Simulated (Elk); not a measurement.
# MnAu4: moments or none, part 2 of 2

Wanted: the moments of MnAu4 and the energy gained by spin polarisation.

Elk 11.2.3 (patched build); PBE; all-electron APW+lo, Dirac cores, scalar-relativistic bands.

So far. Step 2 (Run 1 (ferro +)): After 19 cycles the largest moment stands at 3.98 μB.

### 3. Start 2: no spin polarisation

A run without seeds gives the energy of the state without moments.

elk.in

```
tasks
  0

xctype
  20

rgkmax
  7.0

nempty
  8

swidth
  0.003675

epsengy
  1e-05

maxscl
  100

lmaxi
  3

sppath
  './'

avec
  -6.17047858567 6.17047858567 3.78145286432
  6.17047858567 -6.17047858567 3.78145286432
  6.17047858567 6.17047858567 -3.78145286432

atoms
  2
  'Mn.in'
  1
  0.0000000000 0.0000000000 0.0000000000   0.000000 0.000000 0.000000
  'Au.in'
  4
  0.6015449600 0.7953882600 0.3969332300   0.000000 0.000000 0.000000
  0.7953882600 0.3984550400 0.1938433000   0.000000 0.000000 0.000000
  0.2046117400 0.6015449600 0.8061567000   0.000000 0.000000 0.000000
  0.3984550400 0.2046117400 0.6030667700   0.000000 0.000000 0.000000

ngridk
  14 14 14
```

Run with:

```bash
$ OMP_NUM_THREADS=16 elk
```

Numbers of over 12 decimals in the logs are rounded to 6 here.

What it wrote:

```text
Warning(gndstate): core states of species 2 leak from the muffin-tin :   0.2006196577E-03

--- INFO.OUT ---
┌─────────────────────────┐
│ Elk code version 11.2.3 │
└─────────────────────────┘

All units are atomic (Hartree, Bohr, etc.)

┌─────────────────────────────────────────────────┐
│ Ground-state run starting from atomic densities │
└─────────────────────────────────────────────────┘

Lattice vectors :
  -6.170478586       6.170478586       3.781452864
   6.170478586      -6.170478586       3.781452864
   6.170478586       6.170478586      -3.781452864

Species : 1 (Mn)
 parameters loaded from : Mn.in
 name : manganese
 nuclear charge    :   -25.00000000
 electronic charge :    25.00000000
 atomic mass :    100145.9370
 muffin-tin radius :    2.400000000
 number of radial points in muffin-tin :    993
 inner part over the whole radius :   0.9953723401E-02
 number on inner part of muffin-tin    :    700
 approximate nuclear radius :   0.7074591925E-04
 number of mesh points to nuclear radius :    330
 atomic positions (lattice), magnetic fields (Cartesian) :
  1 :   0.00000000  0.00000000  0.00000000    0.00000000  0.00000000  0.00000000

Species : 2 (Au)
 parameters loaded from : Au.in
 name : gold
 nuclear charge    :   -79.00000000
 electronic charge :    79.00000000
 atomic mass :    359048.0562
 muffin-tin radius :    2.666673100
 number of radial points in muffin-tin :   1393
 inner part over the whole radius :   0.9949535522E-02
 number on inner part of muffin-tin    :    999
 approximate nuclear radius :   0.1033733540E-03
 number of mesh points to nuclear radius :    525
 atomic positions (lattice), magnetic fields (Cartesian) :
  1 :  -0.39845504 -0.20461174  0.39693323    0.00000000  0.00000000  0.00000000
  2 :  -0.20461174  0.39845504  0.19384330    0.00000000  0.00000000  0.00000000
  3 :   0.20461174 -0.39845504 -0.19384330    0.00000000  0.00000000  0.00000000
  4 :   0.39845504  0.20461174 -0.39693323    0.00000000  0.00000000  0.00000000

Total number of atoms per unit cell :    5
Total muffin-tin volume :    375.6356295
 ratio of muffin-tin to unit cell volume :   0.6522444576

Spin treatment :
 spin-unpolarised

Number of Bravais lattice symmetries :   16
Number of crystal symmetries         :    8
Crystal has inversion symmetry
Real symmetric eigensolver will be used

k-point grid :     14    14    14
k-point offset :    0.000000000       0.000000000       0.000000000
k-point set is reduced with full crystal symmetry group
Total number of k-points :      376

Muffin-tin radius times maximum |G+k| :    7.000000000
 using average radius
Maximum |G+k| for APW functions       :    2.678566153
Maximum (1/2)|G+k|²                   :    3.587358318
Maximum |G| for potential and density :    12.00000000
Constant for pseudocharge density :    8
 order of it for each species :   15  15
 order of it for pair densities of each species (exact exchange by exxq0 0: 15) :    7  10
Radial integration step length :    1

G-vector grid sizes :     40    40    40
Number of G-vectors :    16819

Maximum angular momentum used for
 APW functions            :    8
 outer part of muffin-tin :    6
 inner part of muffin-tin :    3

Number of empty states         :     40
Total number of valence states :    110
Total number of core states    :    202

Third-order local-orbitals added for an l without core states : T
Total number of local-orbitals :    175

Exchange-correlation functional :     20     0     0
 Perdew-Burke-Ernzerhof, Phys. Rev. Lett. 77, 3865 (1996)
 gradient requirement :    1
 generalised gradient approximation (GGA)

Smearing type :    3
 Fermi-Dirac
Smearing width :   0.3675000000E-02
Effective electronic temperature (K) :    1160.473216

Mixing type :    3
 Broyden mixing, J. Phys. A: Math. Gen. 17, L317 (1984)

Kohn-Sham potential initialised from atomic data

┌──────────────────────────────┐
│ Self-consistent loop started │
└──────────────────────────────┘

┌─────────────────┐
│ Loop number : 1 │
└─────────────────┘

Energies :
 Fermi                       :     0.111354
 sum of occupied eigenvalues :     -47573.224444644
 electron kinetic            :      88689.870263773
 core electron kinetic       :      85070.197870238
 Coulomb                     :     -164523.38641299
 Coulomb potential           :     -134381.86295374
 nuclear-nuclear             :     -7239.6666776736
 electron-nuclear            :     -180366.96985840
 Hartree                     :      23083.250123079
 Madelung                    :     -97332.454936119
 xc potential                :     -1881.2317546732
 exchange                    :     -1492.5103656366
 correlation                 :     -20.598063102303
 electron entropic           :    -0.11196413919108E-01
 total energy                :     -77346.635774371

Density of states at Fermi energy :    258.9289970
 (states/Hartree/unit cell)

Estimated indirect band gap :   0.1042548538E-04
 from k-point 201 to k-point 291
Estimated direct band gap   :   0.1008247770E-02
 at k-point 174

Charges :
 core                        :    202.0000000
 valence                     :    139.0000000
 interstitial                :    6.210247036
 muffin-tins (core leakage)
  species : 1 (Mn)
   atom 1                    :    26.90350076     ( -0.2246775388E-06)
  species : 2 (Au)
   atom 1                    :    76.97156305     (  0.2220388454E-03)
   atom 2                    :    76.97156305     (  0.2220388454E-03)
   atom 3                    :    76.97156305     (  0.2220388454E-03)
   atom 4                    :    76.97156305     (  0.2220388454E-03)
 total in muffin-tins        :    334.7897530
 total calculated charge     :    340.9967666
 total charge                :    341.0000000
 error                       :   0.3233410319E-02

[... earlier loops left out ...]

┌──────────────────┐
│ Loop number : 21 │
└──────────────────┘

Energies :
 Fermi                       :     0.288867
 sum of occupied eigenvalues :     -47545.310435264
 electron kinetic            :      88724.183399787
 core electron kinetic       :      85070.840934790
 Coulomb                     :     -164560.12283206
 Coulomb potential           :     -134288.29552497
 nuclear-nuclear             :     -7239.6666776736
 electron-nuclear            :     -180536.50777618
 Hartree                     :      23216.051621797
 Madelung                    :     -97415.975069575
 xc potential                :     -1981.1983100800
 exchange                    :     -1493.6571760587
 correlation                 :     -20.611443348887
 electron entropic           :    -0.12110546206446E-01
 total energy                :     -77350.220162227

Density of states at Fermi energy :    292.7720316
 (states/Hartree/unit cell)

Estimated indirect band gap :   0.6809806458E-04
 from k-point 276 to k-point 125
Estimated direct band gap   :   0.1181207212E-02
 at k-point 247

Charges :
 core                        :    202.0000000
 valence                     :    139.0000000
 interstitial                :    5.640695279
 muffin-tins (core leakage)
  species : 1 (Mn)
   atom 1                    :    23.62684357     ( -0.2246774571E-06)
  species : 2 (Au)
   atom 1                    :    77.93311529     (  0.2006196577E-03)
   atom 2                    :    77.93311529     (  0.2006196577E-03)
   atom 3                    :    77.93311529     (  0.2006196577E-03)
   atom 4                    :    77.93311529     (  0.2006196577E-03)
 total in muffin-tins        :    335.3593047
 total calculated charge     :    340.9968889
 total charge                :    341.0000000
 error                       :   0.3111124819E-02

┌──────────────────────────────┐
│ Self-consistent loop stopped │
└──────────────────────────────┘

Warning : core states of species 2 leak from the muffin-tin :   0.2006196577E-03

Wrote STATE.OUT
```

Elapsed: 3.4 min, on 16 threads of Arm Neoverse V2, shared host; peak memory 1.1 GiB; 43 min of CPU time.

This step gave:

```
density of states at the Fermi level : 10.76 states/eV/cell
final state                          : non-magnetic (no spin polarisation)
```

It lies 2005 meV a seeded atom over the first start.

### 4. Ranking

These are free energies at a smearing of 0.1 eV, so its entropy term is in the differences. They are divided by the number of seeded atoms, so that cells of unlike size compare.

Orders:

| start | final state | typed order kept | energy over the lowest (meV a seeded atom) | largest sphere moment (μB) | net moment (μB a primitive cell) | DOS at the Fermi level (states/eV a primitive cell) | mesh matched | CPU time (s) |
| --- | --- | --- | --- | --- | --- | --- | --- | --- |
| ferro + | ferromagnetic | yes | 0 | 3.978 | 4.147 | 1.612 | yes | 20618 |
| no spin polarisation | non-magnetic | - | 2005 | 0 | 0 | 10.76 | yes | 2570 |

### 5. Results

```
lower run                          : with moments
largest site moment                : 3.98 μB
energy gained by spin polarisation : 2005 meV a seeded atom
```

**Reading.** The crystal holds moments, up to 3.98 μB, and gains 2005 meV a seeded atom by them. No antiferromagnetic order was tried, so the session says nothing on how the moments order.

[Logs and program files are shortened in this print: banners, set-up blocks, solver, clock and traceback lines can be left out without a mark of their own.]

[Logs are printed without paths, hosts, clocks, repeated set-up lines and the standing remarks that a program may print on its own settings, such as how far it seeks lower states.]

[Hosts, paths, dates, database ids (printed as entryN), source tags and the programs' standing remarks are cut or masked in the printed files.]

[Where a cell is said to come from a database of computed structures, the database is the Materials Project.]
